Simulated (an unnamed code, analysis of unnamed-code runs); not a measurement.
# Moving an added hole between O sites in CdWO4 (P2/c)

Aim: the energy barrier that a trapped hole meets when it moves from one O atom to another one nearby in CdWO4 (P2/c). The model is a cell of 72 host atoms.

Program: the unnamed code. Level of theory: plane-wave PAW DFT, PBEsol+U; relaxation of all atoms of a supercell at fixed charge in a uniform background; PAW set soft_1. Results are calculated unless marked as measured.

Report form: the programs' logs are mostly left out.

## Step 1: The starting structure

The cell holds 72 atoms: 12 Cd, 12 W and 48 O. Cell: a = 11.633 Å, b = 7.740 Å, c = 10.116 Å, α = 89.2°, β = 91.0°, γ = 99.9°. It derives from CdWO4 (space group P2/c). Nearest the centre at fractional (0.515, 0.252, 0.667): W47 at 1.25 Å, O71 at 1.37 Å, O59 at 1.37 Å, O50 at 2.41 Å, O68 at 2.48 Å, Cd38 at 2.59 Å, O62 at 2.75 Å, O67 at 2.81 Å.

Hubbard terms: O p 6.0 eV. They were chosen, not fitted, to curb self-interaction in the shells named, the trial site's among them. The two sites are O71 and O59. The cell's shortest repeat is 7.7 Å.

## Step 2: The cell without the carrier

The neutral cell is relaxed first, from small random displacements, so that bond lengths and moments with the carrier can be set beside those of a relaxed cell without it.

The input, neutral.relax/input.yaml:

```yaml
crystal:
  lattice:
    - [10.02752994, 5.89624109, 0.00166055]
    - [-5.01376497, 5.89624109, -0.00083027]
    - [-0.21088097, 0.0, 10.1137867]
  atoms:
    - { symbol: Cd, position: [0.063505, 0.62701, 0.375] }
    - { symbol: Cd, position: [0.396838, 0.293677, 0.375] }
    - { symbol: Cd, position: [0.730172, 0.960344, 0.375] }
    - { symbol: Cd, position: [0.269828, 0.039656, 0.125] }
    - { symbol: Cd, position: [0.603162, 0.706323, 0.125] }
    - { symbol: Cd, position: [0.936495, 0.37299, 0.125] }
    - { symbol: W, position: [0.058817, 0.117633, 0.375] }
    - { symbol: W, position: [0.39215, 0.7843, 0.375] }
[... 60 atom lines left out ...]
    - { symbol: O, position: [0.958259, 0.672861, 0.692342] }
    - { symbol: O, position: [0.129155, 0.501966, 0.557658] }
    - { symbol: O, position: [0.462488, 0.168633, 0.557658] }
    - { symbol: O, position: [0.795821, 0.835299, 0.557658] }
basis:
  ecutwfc: 420
  xc_grid: 2
hamiltonian:
  xc: pbesol
  hubbard:
    sites: [{ species: O, l: p, u_eff: 6.0 }]
    projectors: ortho-atomic
  pseudopotentials: { kind: paw, paw: { folder: soft_1 }, xc_functional: pbe }
kpoints:
  mp_grid: { grid: [1, 1, 1] }
scf:
  occupations: { method: fermi_dirac, width: 0.01 }
  max_iter: 120
  lower_state_search: "off"
output:
  forces: true
relax:
  f_tol: 0.02
  max_steps: 70
  random_displacement: { amplitude: 0.04, seed: 8175 }
checkpoint:
  write: "../neutral.relax.run"
  compress: false
  write_wavefunctions: true
  write_every: 100000
```

Run with:

```sh
dft run input.yaml --threads 8 --pin off --max-ram 17899MiB --backend cpu --events-out ev --progress --plain --runs-dir out
```

Elapsed: 37 s, on 8 threads of AMD EPYC 7B13 (Zen 3), shared host; peak memory 1.6 GiB; 4 min of CPU time.

The largest displacement from an ideal site is 0.035 Å.

## Step 3: The hole on the first site

The nearest neighbour or neighbours of the site start displaced and the site's starting moment is changed by the carrier's spin, since a carrier doesn't trap itself in the undistorted lattice.

The input, A.relax/input.yaml:

```yaml
crystal:
  lattice:
    - [10.02752994, 5.89624109, 0.00166055]
    - [-5.01376497, 5.89624109, -0.00083027]
    - [-0.21088097, 0.0, 10.1137867]
  atoms:
    - { symbol: Cd, position: [0.061189, 0.623218, 0.375247] }
    - { symbol: Cd, position: [0.39448, 0.289868, 0.375133] }
    - { symbol: Cd, position: [0.727918, 0.956614, 0.375234] }
    - { symbol: Cd, position: [0.271618, 0.043174, 0.124677] }
    - { symbol: Cd, position: [0.604909, 0.709773, 0.124735] }
    - { symbol: Cd, position: [0.93832, 0.376628, 0.124778] }
    - { symbol: W, position: [0.057411, 0.116041, 0.375118] }
    - { symbol: W, position: [0.390738, 0.782701, 0.375138] }
[... 60 atom lines left out ...]
    - { symbol: O, position: [0.959835, 0.675765, 0.693891] }
    - { symbol: O, position: [0.130396, 0.505077, 0.556912] }
    - { symbol: O, position: [0.463663, 0.171689, 0.556844], spin: 1.0 }
    - { symbol: O, position: [0.797041, 0.838419, 0.556907] }
total_charge: 1
basis:
  ecutwfc: 420
  xc_grid: 2
hamiltonian:
  xc: pbesol
  hubbard:
    sites: [{ species: O, l: p, u_eff: 6.0 }]
    projectors: ortho-atomic
  pseudopotentials: { kind: paw, paw: { folder: soft_1 }, xc_functional: pbe }
kpoints:
  mp_grid: { grid: [1, 1, 1] }
magnetization:
  spin_polarized: true
  initial_magnetization: 1
  spin_locking: { lock_magnetization: hard }
scf:
  occupations: { method: fermi_dirac, width: 0.01 }
  max_iter: 120
  lower_state_search: "off"
output:
  forces: true
relax:
  f_tol: 0.015
  max_steps: 70
  escape_saddle: false
checkpoint:
  write: "../A.relax.run"
  compress: false
  write_wavefunctions: true
  write_every: 100000
```

The job ended after 2.6 min (8 threads; peak memory 2.5 GiB).

The steps of the relaxation:

```
step  energy less that of the first step (eV)  largest force component (eV/Å)
   1                                   0.0000                          2.1216
   2                                  -0.3540                          0.7456
   3                                  -0.4172                          0.4338
   4                                  -0.4411                          0.1606
   5                                  -0.4498                          0.0700
   6                                  -0.4519                          0.0525
   7                                  -0.4526                          0.0340
   8                                  -0.4516                          0.0454
   9                                  -0.4528                          0.0154
  10                                  -0.4528                          0.0102
```

Relaxation step 8 was tried and not accepted.

The atoms that moved most (Å):

```
atom      dx      dy      dz  length
 W47   0.090   0.095   0.022   0.132
Cd42   0.068   0.097  -0.028   0.122
Cd40  -0.043  -0.090   0.022   0.102
 W45  -0.042   0.008   0.070   0.082
 O54   0.064   0.025   0.011   0.070
 Cd2  -0.043  -0.010  -0.051   0.067
Cd39   0.019  -0.023   0.038   0.048
 O71  -0.017   0.017   0.040   0.046
```

The moves above count from the input, in which the site's nearest neighbours were already displaced; the distances below compare with the cell without the carrier.

Distances from O71 without and with the hole:

```
atom  without (Å)  with (Å)
 W47         1.79      2.05
 Cd2         2.24      2.33
Cd40         2.39      2.49
 O50         2.74      2.70
 O59         2.74      2.70
```

The largest changes of the moments are 0.82 μB on O71, 0.02 μB on O68 and -0.02 μB on W47. The largest part sits on the chosen site.

## Step 4: The hole on the second site

The same start is made on the second site, to get the end of the hop.

The input, B.relax/input.yaml:

```yaml
crystal:
  lattice:
    - [10.02752994, 5.89624109, 0.00166055]
    - [-5.01376497, 5.89624109, -0.00083027]
    - [-0.21088097, 0.0, 10.1137867]
  atoms:
    - { symbol: Cd, position: [0.061189, 0.623218, 0.375247] }
    - { symbol: Cd, position: [0.39448, 0.289868, 0.375133] }
[... 35 atom lines left out ...]
    - { symbol: Cd, position: [0.382941, 0.287037, 0.882013] }
[... 8 atom lines left out ...]
    - { symbol: W, position: [0.611865, 0.207679, 0.612947] }
[... 2 atom lines left out ...]
    - { symbol: O, position: [0.631584, 0.463907, 0.527679] }
[... 8 atom lines left out ...]
    - { symbol: O, position: [0.567903, 0.333734, 0.777961], spin: 1.0 }
[... 8 atom lines left out ...]
    - { symbol: O, position: [0.626487, 0.009142, 0.693905] }
[... 2 atom lines left out ...]
    - { symbol: O, position: [0.463663, 0.171689, 0.556844] }
    - { symbol: O, position: [0.797041, 0.838419, 0.556907] }
total_charge: 1
basis:
  ecutwfc: 420
  xc_grid: 2
hamiltonian:
  xc: pbesol
  hubbard:
    sites: [{ species: O, l: p, u_eff: 6.0 }]
    projectors: ortho-atomic
  pseudopotentials: { kind: paw, paw: { folder: soft_1 }, xc_functional: pbe }
kpoints:
  mp_grid: { grid: [1, 1, 1] }
magnetization:
  spin_polarized: true
  initial_magnetization: 1
  spin_locking: { lock_magnetization: hard }
scf:
  occupations: { method: fermi_dirac, width: 0.01 }
  max_iter: 120
  lower_state_search: "off"
output:
  forces: true
relax:
  f_tol: 0.015
  max_steps: 70
  escape_saddle: false
checkpoint:
  write: "../B.relax.run"
  compress: false
  write_wavefunctions: true
  write_every: 100000
```

The job ended after 1.8 min (8 threads; peak memory 2.5 GiB; 13 min of CPU time).

Distances from O59 without and with the hole:

```
atom  without (Å)  with (Å)
 W47         1.91      2.16
 W45         2.11      2.30
Cd38         2.23      2.29
 O54         2.37      2.43
```

The largest changes of the moments are 0.84 μB on O59, 0.03 μB on O68 and 0.02 μB on O57. The largest part sits on the chosen site.

## Step 5: Points on the line between the two structures

All atoms move on the straight line between the two relaxed structures, 5.26 amu^1/2 Å long in mass-weighted terms. Each point starts from the state of the point before, once from either end, so that both localised states can be followed; the midpoint is also started with the carrier shared.

The input, A.x0500/input.yaml:

```yaml
crystal:
  lattice:
    - [10.02752994, 5.89624109, 0.00166055]
    - [-5.01376497, 5.89624109, -0.00083027]
    - [-0.21088097, 0.0, 10.1137867]
  atoms:
    - { symbol: Cd, position: [0.063823, 0.626225, 0.375025] }
    - { symbol: Cd, position: [0.391941, 0.290621, 0.372672] }
[... 35 atom lines left out ...]
    - { symbol: Cd, position: [0.385178, 0.285511, 0.878423] }
[... 8 atom lines left out ...]
    - { symbol: W, position: [0.624452, 0.219131, 0.622086] }
[... 2 atom lines left out ...]
    - { symbol: O, position: [0.633182, 0.45949, 0.527723] }
[... 8 atom lines left out ...]
    - { symbol: O, position: [0.562945, 0.332543, 0.780138] }
[... 8 atom lines left out ...]
    - { symbol: O, position: [0.626295, 0.010173, 0.693823] }
[... 2 atom lines left out ...]
    - { symbol: O, position: [0.46621, 0.174459, 0.557938], spin: 1.0 }
    - { symbol: O, position: [0.795277, 0.837477, 0.558256] }
total_charge: 1
basis:
  ecutwfc: 420
  xc_grid: 2
hamiltonian:
  xc: pbesol
  hubbard:
    sites: [{ species: O, l: p, u_eff: 6.0 }]
    projectors: ortho-atomic
  pseudopotentials: { kind: paw, paw: { folder: soft_1 }, xc_functional: pbe }
kpoints:
  mp_grid: { grid: [1, 1, 1] }
magnetization:
  spin_polarized: true
  initial_magnetization: 1
  spin_locking: { lock_magnetization: hard }
scf:
  occupations: { method: fermi_dirac, width: 0.01 }
  max_iter: 120
  lower_state_search: "off"
output:
  forces: true
  eigenvalues: true
  eigenstates: { localisation: true }
  write_density: true
  write_potential: true
  volumetric_format: npy
checkpoint:
  read: "../A.x0375.run"
  write: "../A.x0500.run"
  compress: false
  write_wavefunctions: true
  write_every: 100000
```

It took 26 s on 8 threads; peak memory 2.4 GiB.

States next to the filling edge at the first k-point, on the run's own zero (eigenstates.tsv). The participation number counts the atoms that a state is spread over, of 72; bands count from 0.

```
spin  band  energy (eV)  occupation  participation  largest share on  share
down   341        7.403        1.00            6.1               O59   0.38
down   342        7.464        1.00           32.0               O59   0.09
down   343        7.543        1.00           26.9               O24   0.09
down   344        7.596        1.00           39.9               O58   0.05
down   345        7.618        1.00           40.8               O34   0.05
down   346        7.704        1.00           11.7               O59   0.24
down   347        9.231        0.00            3.5               O71   0.49
down   348       11.048        0.00            4.2               W47   0.47
down   349       11.411        0.00           19.4                W7   0.11
down   350       11.470        0.00           14.4               W47   0.19
down   351       11.540        0.00           15.6               W47   0.16
  up   342        7.341        1.00           36.0               O65   0.06
  up   343        7.457        1.00           36.3               O51   0.06
  up   344        7.543        1.00           28.2               O16   0.08
  up   345        7.578        1.00           40.5               O59   0.06
  up   346        7.617        1.00           32.2               O17   0.05
  up   347        7.665        1.00           16.4               O59   0.18
  up   348       10.983        0.00            3.3               W47   0.53
  up   349       11.095        0.00            4.0               W47   0.48
  up   350       11.410        0.00           19.1                W7   0.11
  up   351       11.479        0.00           17.6                W9   0.13
  up   352       11.542        0.00           15.3               W47   0.17
```

Under PBEsol+U (6 eV) at the zone centre alone, the highest filled state is spin down, spread over 12 of 72 atoms, and the lowest empty one, 1.53 eV above it, is spin down, spread over 3 of 72 atoms.

The largest moments in the atoms' spheres: O71 0.75, O68 0.05, O59 0.04, W47 -0.04, O21 0.02, O50 0.02 μB.

Spin density in the ab plane at fractional z = 0.667, through the centre, with atoms of Cd and W and O within 0.45 Å of it.

Ten even steps from '0' (-2.50 × 1e-2 e/Å³) to '9' (8.88 × 1e-2 e/Å³), each cell a mean:
```
222222222222222222366222222222222
222222222222222222232222222222222
222222222222222222222222222222222
222222222222222222222222222222222
222222222222222222222222222222222
222222222222222222222222222222222
222222222222222222222222222222222
222222222222222222222222222222222
222222222222222222222222222222222
222222222222222222222222222222222
222222222222222222222222222222222
222222222222222222222222222222222
222222222222222222222222222222222
222222222222222221111112222222222
222222222222222221111002222222222
222222222222222321011012222222222
222222222222222221111001222222222
222222222222222211111001222222222
222222222222221111112112222222222
222222222222222221233332222222222
222222222222222222279432222222222
```
Columns run along a (11.6 Å), rows up along b (7.7 Å). Atoms in or near the plane, at fractional coordinates: Cd at (0.27, 0.04), Cd at (0.95, 0.38), W at (0.28, 0.55), W at (0.94, 0.88), O at (0.29, 0.34), O at (0.63, 0.01), O at (0.96, 0.67).

Electrostatic potential energy in the ab plane at fractional z = 0.667, through the centre, with atoms of Cd and W and O within 0.45 Å of it. With pseudopotentials it is smooth inside the atoms' cores, unlike the true potential.

Values in eV, 11 rows by 16 columns, each cell a mean:
```
 -4   3  11   1  -5   8  15  16  15   1  -2  14  15  10 -16 -29
 -2  14  15  13  12  14  15  16  14   8   8  13  14   6 -27 -31
  8  15  16  15  13  13  13  12   7 -12 -10   9  15  11  -3 -15
  6  16  15   8  -6   0  -1  -2   3 -14  -9  11  16  15   1 -26
 14  15  13 -10 -33 -20   7  13  11   4   9  14  16  16  12   4
  7  14  12 -10 -28  -8  12  16  15  14  14  15  15  14   6  -3
  0  14  14   8 -15  -6  15  16  15  12   9  11   6  10  -9 -16
  8  15  16  13 -18  -3  15  15  11  -8 -19  -2  -4  10  -5  -8
 14  16  16  14  10  12  14  14   5 -28 -32  -3  13  14  11  11
 14  15  14   3  -9   1  13  14   8 -13 -15   8  15  15  15  14
  9   0   8  -8 -18  -4  13  15  13 -10 -22  12  15  15   9   4
```
Columns run along a (11.6 Å; values clipped at the 3rd and 97th percentile), rows up along b (7.7 Å). Atoms in or near the plane, at fractional coordinates: Cd at (0.27, 0.04), Cd at (0.95, 0.38), W at (0.28, 0.55), W at (0.94, 0.88), O at (0.29, 0.34), O at (0.63, 0.01), O at (0.96, 0.67).

Valence density in the ab plane at fractional z = 0.667, through the centre, with atoms of Cd and W and O within 0.45 Å of it. It is the smooth field of the valence electrons, not physical close to the nuclei.

Ten steps, logarithmic in the rise over the least value, from '0' (0 e/Å³) to '9' (10 e/Å³), each cell a mean:
```
445543357752100001367742000123565
544431233321000000244421001235787
522110011110000000122211112236887
321000000000001111234421112235776
421000001111123222478742111123565
531000112211245433699852100113577
631000123333456543699742000014688
420001235664456533466521000013677
210011257875444321233210000002454
210112357875322100011100000001232
311122256764210000000000011012354
521111235654210000011111222224787
621000135776310001122122454336899
421000136886310001233334565336898
210000136775200012346654554324665
100000024543100112368864443112232
000000012321001122478863221000111
000110123432111122367652100000000
112222257864111111246642100000111
124543479985210001357763100011221
345653479974100001368863100012333
```
Columns run along a (11.6 Å), rows up along b (7.7 Å). Atoms in or near the plane, at fractional coordinates: Cd at (0.27, 0.04), Cd at (0.95, 0.38), W at (0.28, 0.55), W at (0.94, 0.88), O at (0.29, 0.34), O at (0.63, 0.01), O at (0.96, 0.67).

Free energies from the first end:

```
started from  fraction  energy (eV)  moment change on O71 (μB)  on O59 (μB)
  first site         0        0.000                       0.82         0.01
  first site     0.125        0.034                       0.81         0.02
  first site      0.25        0.134                       0.79         0.02
  first site     0.375        0.297                       0.77         0.03
  first site       0.5        0.521                       0.75         0.04
  first site     0.625        0.798                       0.71         0.08
 second site     0.875        0.000                       0.00         0.83
 second site      0.75        0.120                       0.01         0.82
 second site     0.625        0.311                       0.01         0.80
 second site       0.5        0.570                       0.02         0.79
 second site     0.375        0.888                       0.04         0.76
      shared       0.5        0.570                       0.02         0.79
 second site         1       -0.042                       0.00         0.84
```

## Step 6: What came out

```yaml
barrier_forward: 0.55 eV
barrier_backward: 0.59 eV
distance_of_the_two_sites_without_the_carrier: 2.74 Å
carrier_at_the_midpoint: on one site
```

What this shows: On this line the hole must cross about 0.55 eV to hop 2.74 Å; the second site lies 0.04 eV lower, and the way back costs 0.59 eV. The top lies between computed points: the barrier is read where straight lines through the two branches cross, near a fraction of 0.51. At the midpoint the lowest state found keeps the carrier on one site, so the two localised curves cross in a cusp. This suggests weak coupling and a hop slower than the barrier alone implies, though U itself penalises the shared state. The start with the carrier shared fell onto one site. With an assumed attempt frequency of 1e13 per second the rate at 300 K would be 7e+03 per second for this barrier, if every crossing succeeded. A straight line need not be the lowest path, so the true barrier at this U can be lower, or higher if the ends can still break their symmetry. No run compares the localised hole with one spread in the band, so its binding is unknown and the barrier may exceed it. The program's search for lower electronic states was switched off in all runs, so that each state is followed; none is shown to be the lowest at its structure. No image-charge correction is applied; it nearly cancels along the line while the charge stays localised. What this leaves open: sampling at the zone centre alone can move energies of charged and open-shell states by tenths of an eV or more in cells of this size; the images are only 7.7 Å apart; gap and trapping depend on the U chosen (O p 6.0 eV); spin–orbit coupling, which can matter with heavy atoms, is left out.

[Logs are printed without paths, hosts, clocks, repeated set-up lines and the standing remarks that a program may print on its own settings, such as how far it seeks lower states.]

[Hosts, paths, dates, database ids (printed as entryN), source tags and the programs' standing remarks are cut or masked in the printed files.]
